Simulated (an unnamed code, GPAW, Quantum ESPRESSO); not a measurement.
# Monolayer H-WS2: surface electronic structure, part 5 of 7

Wanted: the bands by layer, the work function or ionisation potential, and valence spectra of monolayer H-WS2. Spin–orbit coupling is left out of the bands unless a step names it.

What experiments report for this system:
- Band energy, lower spin-split valence band at K against Fermi level: -1.71 eV (spin-resolved ARPES; single-orientation single layer on Au(111), about 45% coverage; 300 K; Energy relative to Fermi level, set by the Au(111) substrate contact; not intrinsic to the freestanding layer). “Spin structure of K valleys in single-layer WS2 on Au(111)”, 2018, arxiv:1807.11235.
- Band energy, valence band maximum at K against Fermi level: -1.7 eV (nano-ARPES; single layer reference; relative to Fermi level, so depends on doping and substrate; literature references cited alongside). “Unidirectional Rashba Spin Splitting in Single Layer WS2(1-x)Se2x alloy”, 2022, arxiv:2212.03248.
- Band energy, valence band maximum (upper band) at K against Fermi level: -1.28 eV (ARPES; singly-oriented epitaxial single layer on Au(111); 300 K; Relative to Fermi level set by Au(111) substrate; 390 meV energy resolution, Gaussian peak position.). “Larger than 80\,% Valley Polarization of Free Carriers in Singly-Oriented Single Layer WS2 on Au(111)”, 2019, arxiv:1907.10553.

unnamed code, Quantum ESPRESSO 7.5 and GPAW 26.7.0; DFT, PBEsol, plane-wave PAW, default files, scalar-relativistic (the session's first sound run).

So far, gap on the k-mesh (eV): 1.99 in steps 3, 4 and 5.

### Step 8. Quantum ESPRESSO: bands

Level of this step: DFT, PBEsol, plane waves, ultrasoft GBRV pseudopotentials, scalar-relativistic (Quantum ESPRESSO).

The bands are solved at chosen points on the fixed potential, and their plane-wave coefficients give each state's share by layer.

Input file bands.in:

```
&control
  calculation = 'bands'
  prefix = 'pes'
  outdir = './tmp'
  pseudo_dir = './pp'
  verbosity = 'high'
/
&system
  ibrav = 0
  nat = 3
  ntyp = 2
  ecutwfc = 40.0
  ecutrho = 200.0
  occupations = 'smearing'
  nbnd = 21
  smearing = 'fd'
  degauss = 0.00147
/
&electrons
  conv_thr = 3e-09
  mixing_beta = 0.3
  electron_maxstep = 120
  mixing_mode = 'local-TF'
  diago_full_acc = .true.
/
ATOMIC_SPECIES
S 32.0600 s_pbesol_v1.4.uspp.F.UPF
W 183.8400 w_pbesol_v1.2.uspp.F.UPF
CELL_PARAMETERS angstrom
 3.124153414 0.000000000 -0.000000000
 -1.562076707 2.705596222 0.000000000
 -0.000000000 -0.000000000 18.130357000
ATOMIC_POSITIONS crystal
S -0.000000000 -0.000000000 0.586399197
W 0.666666667 0.333333333 0.499632805
S -0.000000000 -0.000000000 0.412931164
K_POINTS crystal
48
 0.33333333 0.33333333 0.00000000 1
 0.31666667 0.31666667 0.00000000 1
 0.30000000 0.30000000 0.00000000 1
 0.28333333 0.28333333 0.00000000 1
 0.26666667 0.26666667 0.00000000 1
 0.25000000 0.25000000 0.00000000 1
 ! [... 40 more points ...]
 0.36666667 0.26666667 0.00000000 1
 0.35000000 0.30000000 0.00000000 1
```

Command:

```bash
$ OMP_NUM_THREADS=1 mpirun -n 8 pw.x -nk 8 -in bands.in > bands.out
```

What it wrote:

```text
[banner, memory and clock lines left out]
Program PWSCF v.7.5 starts

          URL

     Atomic positions and unit cell read from directory:
     ./tmp/pes.save/

     Message from routine setup:
     using ibrav=0 with symmetry is DISCOURAGED, use correct ibrav instead

     G-vector sticks info

     bravais-lattice index     =            0
     lattice parameter (alat)  =       5.9038  a.u.
     unit-cell volume          =    1034.1851 (a.u.)^3
     number of atoms/cell      =            3
     number of atomic types    =            2
     number of electrons       =        26.00
     number of Kohn-Sham states=           21
     kinetic-energy cutoff     =      40.0000  Ry
     charge density cutoff     =     200.0000  Ry
     Exchange-correlation= SLA  PW   PSX  PSC
                           (   1   4  10   8   0   0   0)

     celldm(1)=   5.903794  celldm(2)=   0.000000  celldm(3)=   0.000000
     celldm(4)=   0.000000  celldm(5)=   0.000000  celldm(6)=   0.000000

     crystal axes: (cart. coord. in units of alat)
               a(1) = (   1.000000   0.000000  -0.000000 )
               a(2) = (  -0.500000   0.866025   0.000000 )
               a(3) = (  -0.000000  -0.000000   5.803286 )

     reciprocal axes: (cart. coord. in units 2 pi/alat)
               b(1) = (  1.000000  0.577350  0.000000 )
               b(2) = (  0.000000  1.154701  0.000000 )
               b(3) = (  0.000000  0.000000  0.172316 )

     PseudoPot. # 1 for S  read from file:
     ./pp/s_pbesol_v1.4.uspp.F.UPF
     Pseudo is Ultrasoft + core correction, Zval =  6.0
     Generated by new atomic code, or converted to UPF format
     Using radial grid of  907 points,  6 beta functions with:
                l(1) =   0
                l(2) =   0
                l(3) =   1
                l(4) =   1
                l(5) =   2
                l(6) =   2
     Q(r) pseudized with  8 coefficients,  rinner =    1.300   1.300   1.300
                                                       1.300   1.300

     PseudoPot. # 2 for W  read from file:
     ./pp/w_pbesol_v1.2.uspp.F.UPF
     Pseudo is Ultrasoft + core correction, Zval = 14.0
     Generated by new atomic code, or converted to UPF format
     Using radial grid of  923 points,  8 beta functions with:
                l(1) =   0
                l(2) =   0
                l(3) =   0
                l(4) =   1
                l(5) =   1
                l(6) =   2
                l(7) =   2
                l(8) =   3
     Q(r) pseudized with  6 coefficients,  rinner =    1.350   1.350   1.350
                                                       1.350   1.350   1.350
                                                       1.350

     atomic species   valence    mass     pseudopotential
     S                 6.00    32.06000     S ( 1.00)
     W                14.00   183.84000     W ( 1.00)

      6 Sym. Ops. (no inversion) found

                                    s                        frac. trans.

      isym =  1     identity

 cryst.   s( 1) = (     1          0          0      )
                  (     0          1          0      )
                  (     0          0          1      )

 cart.    s( 1) = (  1.0000000 -0.0000000  0.0000000 )
                  (  0.0000000  1.0000000  0.0000000 )
                  (  0.0000000  0.0000000  1.0000000 )

      isym =  2     120 deg rotation - cryst. axis [0,0,1]

 cryst.   s( 2) = (     0          1          0      )
                  (    -1         -1          0      )
                  (     0          0          1      )

 cart.    s( 2) = ( -0.5000000 -0.8660254  0.0000000 )
                  (  0.8660254 -0.5000000  0.0000000 )
                  (  0.0000000  0.0000000  1.0000000 )

      isym =  3     120 deg rotation - cryst. axis [0,0,-1]

 cryst.   s( 3) = (    -1         -1          0      )
                  (     1          0          0      )
                  (     0          0          1      )

 cart.    s( 3) = ( -0.5000000  0.8660254  0.0000000 )
                  ( -0.8660254 -0.5000000  0.0000000 )
                  (  0.0000000  0.0000000  1.0000000 )

      isym =  4     inv. 180 deg rotation - cart. axis [1,0,0]

 cryst.   s( 4) = (    -1          0          0      )
                  (     1          1          0      )
                  (     0          0          1      )

 cart.    s( 4) = ( -1.0000000  0.0000000  0.0000000 )
                  (  0.0000000  1.0000000  0.0000000 )
                  (  0.0000000  0.0000000  1.0000000 )

      isym =  5     inv. 180 deg rotation - cryst. axis [0,1,0]

 cryst.   s( 5) = (     1          1          0      )
                  (     0         -1          0      )
                  (     0          0          1      )

 cart.    s( 5) = (  0.5000000  0.8660254  0.0000000 )
                  (  0.8660254 -0.5000000  0.0000000 )
                  (  0.0000000  0.0000000  1.0000000 )

      isym =  6     inv. 180 deg rotation - cryst. axis [1,1,0]

 cryst.   s( 6) = (     0         -1          0      )
                  (    -1          0          0      )
                  (     0          0          1      )

 cart.    s( 6) = (  0.5000000 -0.8660254  0.0000000 )
                  ( -0.8660254 -0.5000000  0.0000000 )
                  (  0.0000000  0.0000000  1.0000000 )

   Cartesian axes

     site n.     atom                  positions (alat units)
         1        S      tau(   1) = (   0.0000000  -0.0000000   3.4030425  )
         2        W      tau(   2) = (   0.5000000   0.2886751   2.8995123  )
         3        S      tau(   3) = (   0.0000000  -0.0000000   2.3963578  )

   Crystallographic axes

     site n.     atom                  positions (cryst. coord.)
         1        S      tau(   1) = (  0.0000000  0.0000000  0.5863992  )
         2        W      tau(   2) = (  0.6666667  0.3333333  0.4996328  )
         3        S      tau(   3) = (  0.0000000  0.0000000  0.4129312  )

     number of k points=    48  Fermi-Dirac smearing, width (Ry)=  0.0015
                       cart. coord. in units 2pi/alat
        k(    1) = (   0.3333333   0.5773503   0.0000000), wk =   0.0416667
        k(    2) = (   0.3166667   0.5484828   0.0000000), wk =   0.0416667
        k(    3) = (   0.3000000   0.5196152   0.0000000), wk =   0.0416667
        k(    4) = (   0.2833333   0.4907477   0.0000000), wk =   0.0416667
        k(    5) = (   0.2666667   0.4618802   0.0000000), wk =   0.0416667
        k(    6) = (   0.2500000   0.4330127   0.0000000), wk =   0.0416667
        k(    7) = (   0.2333333   0.4041452   0.0000000), wk =   0.0416667
        k(    8) = (   0.2166667   0.3752777   0.0000000), wk =   0.0416667
        k(    9) = (   0.2000000   0.3464102   0.0000000), wk =   0.0416667
        k(   10) = (   0.1833333   0.3175426   0.0000000), wk =   0.0416667
        k(   11) = (   0.1666667   0.2886751   0.0000000), wk =   0.0416667
        k(   12) = (   0.1500000   0.2598076   0.0000000), wk =   0.0416667
        k(   13) = (   0.1333333   0.2309401   0.0000000), wk =   0.0416667
        k(   14) = (   0.1166667   0.2020726   0.0000000), wk =   0.0416667
        k(   15) = (   0.1000000   0.1732051   0.0000000), wk =   0.0416667
        k(   16) = (   0.0833333   0.1443376   0.0000000), wk =   0.0416667
[...]
cryst. coord.
[...]
k(   41) = (   0.4666667   0.0666667   0.0000000), wk =   0.0416667
        k(   42) = (   0.4500000   0.1000000   0.0000000), wk =   0.0416667
        k(   43) = (   0.4333333   0.1333333   0.0000000), wk =   0.0416667
        k(   44) = (   0.4166667   0.1666667   0.0000000), wk =   0.0416667
        k(   45) = (   0.4000000   0.2000000   0.0000000), wk =   0.0416667
        k(   46) = (   0.3833333   0.2333333   0.0000000), wk =   0.0416667
        k(   47) = (   0.3666667   0.2666667   0.0000000), wk =   0.0416667
        k(   48) = (   0.3500000   0.3000000   0.0000000), wk =   0.0416667

     Dense  grid:    49373 G-vectors     FFT dimensions: (  27,  27, 160)

     Smooth grid:    35279 G-vectors     FFT dimensions: (  24,  24, 144)

     The potential is recalculated from file :
     ./tmp/pes.save/charge-density

     negative rho (up, down):  6.755E-02 0.000E+00
     Starting wfcs are   21 randomized atomic wfcs

     Band Structure Calculation
     Davidson diagonalization with overlap

     Computing kpt #:     1  of     6 on this pool

     Computing kpt #:     2  of     6 on this pool

     Computing kpt #:     3  of     6 on this pool

     Computing kpt #:     4  of     6 on this pool

     Computing kpt #:     5  of     6 on this pool

     Computing kpt #:     6  of     6 on this pool

     ethr =  1.15E-11,  avg # of iterations = 59.5

     End of band structure calculation

          k = 0.3333 0.5774 0.0000 (  4452 PWs)   bands (ev):

   -73.7817 -38.1815 -38.1417 -38.0135 -12.1785 -12.1513  -5.9097  -5.4413
    -4.5620  -3.8231  -3.2689  -2.3658   0.0987   2.1327   3.3502   4.2983
     5.9787   6.7030   7.3048   9.4056  10.6747

          k = 0.3167 0.5485 0.0000 (  4444 PWs)   bands (ev):

   -73.7817 -38.1888 -38.1321 -38.0138 -12.1925 -12.1577  -5.8887  -5.4995
    -4.4897  -3.8097  -3.2901  -2.3393   0.0568   2.1866   3.3660   4.2607
     5.9411   6.6683   7.3924   9.3814  10.5236

          k = 0.3000 0.5196 0.0000 (  4442 PWs)   bands (ev):

   -73.7821 -38.2001 -38.1136 -38.0149 -12.2373 -12.1777  -5.8234  -5.6149
    -4.3288  -3.7728  -3.3485  -2.2623  -0.0577   2.3248   3.4053   4.1469
     5.8438   6.6562   7.5691   9.2891  10.1495

          k = 0.2833 0.4907 0.0000 (  4436 PWs)   bands (ev):

   -73.7826 -38.2084 -38.0928 -38.0169 -12.3162 -12.2113  -5.7191  -5.7125
    -4.1690  -3.6944  -3.4277  -2.1482  -0.2116   2.4873   3.4542   3.9804
     5.7118   6.7190   7.7759   9.1214   9.7088

          k = 0.2667 0.4619 0.0000 (  4432 PWs)   bands (ev):

   -73.7834 -38.2117 -38.0716 -38.0197 -12.4294 -12.2577  -5.7823  -5.5574
    -4.0832  -3.5389  -3.5097  -2.0125  -0.3711   2.5987   3.4971   3.8076
     5.5691   6.8499   7.9953   8.8929   9.2856

          k = 0.2500 0.4330 0.0000 (  4440 PWs)   bands (ev):

   -73.7844 -38.2094 -38.0506 -38.0233 -12.5747 -12.3155  -5.7959  -5.3601
    -4.0833  -3.5808  -3.3150  -1.8676  -0.5126   2.6003   3.5185   3.6694
     5.4337   7.0340   8.1717   8.6205   8.9475

          k = 0.2333 0.4041 0.0000 (  4430 PWs)   bands (ev):

   -73.7857 -38.2011 -38.0298 -38.0277 -12.7476 -12.3825  -5.7602  -5.1250
    -4.1438  -3.6311  -3.0606  -1.7226  -0.6242   2.4958   3.5070   3.5615
     5.3150   7.2578   8.1135   8.3174   8.7896

          k = 0.2167 0.3753 0.0000 (  4418 PWs)   bands (ev):

   -73.7872 -38.1871 -38.0328 -38.0098 -12.9419 -12.4565  -5.6814  -4.8582
    -4.2467  -3.6528  -2.7995  -1.5848  -0.7052   2.3448   3.4475   3.4592
     5.2103   7.4843   7.8524   7.9970   8.5951

          k = 0.2000 0.3464 0.0000 (  4426 PWs)   bands (ev):

[...]
5.1064   7.4105   7.6730   7.8484   8.3079

          k = 0.1833 0.3175 0.0000 (  4424 PWs)   bands (ev):

[...]
4.9875   7.0925   7.3557   7.9907   8.0932

          k = 0.1667 0.2887 0.0000 (  4420 PWs)   bands (ev):

[...]
4.8418   6.7732   7.0519   7.7128   8.2873

          k = 0.1500 0.2598 0.0000 (  4408 PWs)   bands (ev):

[...]
4.6654   6.4740   6.7661   7.4407   8.4240

          k = 0.1333 0.2309 0.0000 (  4404 PWs)   bands (ev):

[...]
4.4614   6.2003   6.5018   7.1870   8.4243

          k = 0.1167 0.2021 0.0000 (  4388 PWs)   bands (ev):

[...]
4.2383   5.9544   6.2621   6.9523   8.1911

          k = 0.1000 0.1732 0.0000 (  4392 PWs)   bands (ev):

[...]
4.0071   5.7374   6.0497   6.7345   7.7830

          k = 0.0833 0.1443 0.0000 (  4378 PWs)   bands (ev):

[...]
3.7804   5.5494   5.8670   6.5267   7.3374

[...]
k = 0.4667 0.3464 0.0000 (  4436 PWs)   bands (ev):

[...]
4.7051   5.4069   8.0485   8.2094   9.3111

          k = 0.4500 0.3753 0.0000 (  4450 PWs)   bands (ev):

[...]
4.5326   5.5200   8.4421   8.4542   9.3290

          k = 0.4333 0.4041 0.0000 (  4454 PWs)   bands (ev):

[...]
4.7775   5.6693   8.7011   8.9260   9.3480

          k = 0.4167 0.4330 0.0000 (  4452 PWs)   bands (ev):

[...]
5.0552   5.8474   8.7644   9.3494   9.4212

          k = 0.4000 0.4619 0.0000 (  4464 PWs)   bands (ev):

   -73.7827 -38.2377 -38.0608 -38.0175 -12.3220 -12.2261  -6.0301  -5.6586
    -4.2951  -3.4175  -3.1123  -2.1732  -0.2456   2.6847   3.7086   3.9865
     5.3387   6.0458   8.4659   9.3652   9.6633

          k = 0.3833 0.4907 0.0000 (  4446 PWs)   bands (ev):

   -73.7823 -38.2221 -38.0856 -38.0159 -12.2686 -12.1975  -5.8464  -5.7555
    -4.2981  -3.4555  -3.3790  -2.2277  -0.1408   2.4994   3.5451   4.0916
     5.5989   6.2547   8.0788   9.3698   9.9853

          k = 0.3667 0.5196 0.0000 (  4452 PWs)   bands (ev):

   -73.7820 -38.2057 -38.1100 -38.0147 -12.2227 -12.1735  -5.8361  -5.6619
    -4.3664  -3.6943  -3.3306  -2.2898  -0.0310   2.3210   3.4326   4.1904
     5.8060   6.4599   7.7104   9.3781  10.2966

          k = 0.3500 0.5485 0.0000 (  4462 PWs)   bands (ev):

   -73.7817 -38.1901 -38.1314 -38.0138 -12.1906 -12.1572  -5.8902  -5.5069
    -4.4925  -3.8005  -3.2874  -2.3432   0.0606   2.1852   3.3694   4.2670
     5.9359   6.6321   7.4208   9.3940  10.5555

     XML data file, pseudopotentials, collected wavefunctions

```

A(k,E), total over k along the path and E. Zero: valence-band maximum.

Ten even steps from '0' (0.0 eV⁻¹) to '9' (5.9 eV⁻¹), each cell a mean:
```
000221000124443100000123311100
000000210000000000122211231000
221000012000000012102222222222
113441000221112210221023323321
110014443479998543113432221011
012220023320001333442000001210
210012221000000001000000000012
000000000000000000000000000000
000000000000000000000000000000
000000000000000000000000000000
221000000122222200000000001222
001222222100000122000001221000
000002332222222221234544100000
000221000123433213541000110000
222001223412321353012222243222
000021012255555301220000001000
222310222220002220002222222432
234322222100000122100000000122
222224221000000002342222222222
100021100000000000012210000001
222212220000000001200122222112
233210002200000121022000001442
```
Columns: k along the path (Å⁻¹) from 0 to 3.17; rows upwards: E (eV) from -6.21 to 5.35.

Peaks of A(k,E) at the labelled points: for each region the eleven nearest the zero at most, each over 6 % of that point's highest, and the highest may be left out; weight and spread sum the levels within three half widths or 0.3 eV, so near peaks share levels. Peaks of the spectral function, the first 40 of 83 rows:

| point | weight on | E (eV) | A (1/eV) | weight near the peak | rms spread of levels (eV) |
| --- | --- | --- | --- | --- | --- |
| K | total | -6.01 | 4.119 | 1 | 0 |
| K | total | -5.55 | 4.112 | 1 | 0 |
| K | total | -4.67 | 4.066 | 1 | 0 |
| K | total | -3.93 | 4.116 | 1 | 0 |
| K | total | -3.37 | 4.12 | 1 | 0 |
| K | total | -2.47 | 4.034 | 1 | 0 |
| K | total | -0.01 | 3.966 | 1 | 0 |
| K | total | 2.03 | 4.014 | 1 | 0 |
| K | total | 3.25 | 4.036 | 1 | 0 |
| K | total | 4.19 | 4.001 | 1 | 0 |
| K | top | -6.01 | 0.967 | 0.233 | 0 |
| K | top | -5.55 | 1.191 | 0.292 | 0 |
| K | top | -4.67 | 1.084 | 0.266 | 0 |
| K | top | -3.93 | 1.095 | 0.264 | 0 |
| K | top | -3.37 | 1.56 | 0.382 | 0 |
| K | top | -2.47 | 1.208 | 0.299 | 0 |
| K | top | -0.01 | 0.454 | 0.114 | 0 |
| K | top | 2.03 | 0.152 | 0.036 | 0 |
| K | top | 3.25 | 1.082 | 0.27 | 0 |
| K | top | 4.19 | 0.56 | 0.139 | 0 |
| K | middle | -6.01 | 1.296 | 0.318 | 0 |
| K | middle | -5.55 | 0.818 | 0.194 | 0 |
| K | middle | -4.67 | 1.192 | 0.293 | 0 |
| K | middle | -3.93 | 1.683 | 0.418 | 0 |
| K | middle | -3.37 | 0.377 | 0.082 | 0 |
| K | middle | -2.47 | 1.187 | 0.295 | 0 |
| K | middle | -0.01 | 2.869 | 0.725 | 0 |
| K | middle | 2.03 | 3.24 | 0.81 | 0 |
| K | middle | 3.25 | 1.725 | 0.424 | 0 |
| K | middle | 4.19 | 2.495 | 0.626 | 0 |
| Γ | total | -2.83 | 8.067 | 2 | 0 |
| Γ | total | -2.27 | 4.241 | 1 | 0 |
| Γ | total | -1.53 | 8.007 | 2 | 0 |
| Γ | total | -0.21 | 4.005 | 1 | 0 |
| Γ | total | 3.05 | 9.63 | 4 | 0.08 |
| Γ | total | 3.19 | 9.649 | 4 | 0.08 |
| Γ | total | 4.95 | 4.262 | 1 | 0 |
| Γ | total | 5.35 | 4.777 | 2 | 0.096 |
| Γ | top | -2.83 | 0.926 | 0.225 | 0 |
| Γ | top | -2.27 | 1.26 | 0.307 | 0 |

Levels are drawn here with a half width of 0.08 eV, so heights of A(k,E) don't compare between steps with other widths.

(Continued in part 6 of 7.)

[Logs are printed without paths, hosts, clocks, repeated set-up lines and the standing remarks that a program may print on its own settings, such as how far it seeks lower states.]

[Hosts, paths, dates, database ids (printed as entryN), source tags and the programs' standing remarks are cut or masked in the printed files.]

[Maps of the electrostatic potential energy from the unnamed code leave out the sawtooth potential of an applied field or a dipole correction, so their vacuum need not be flat; work functions include it.]
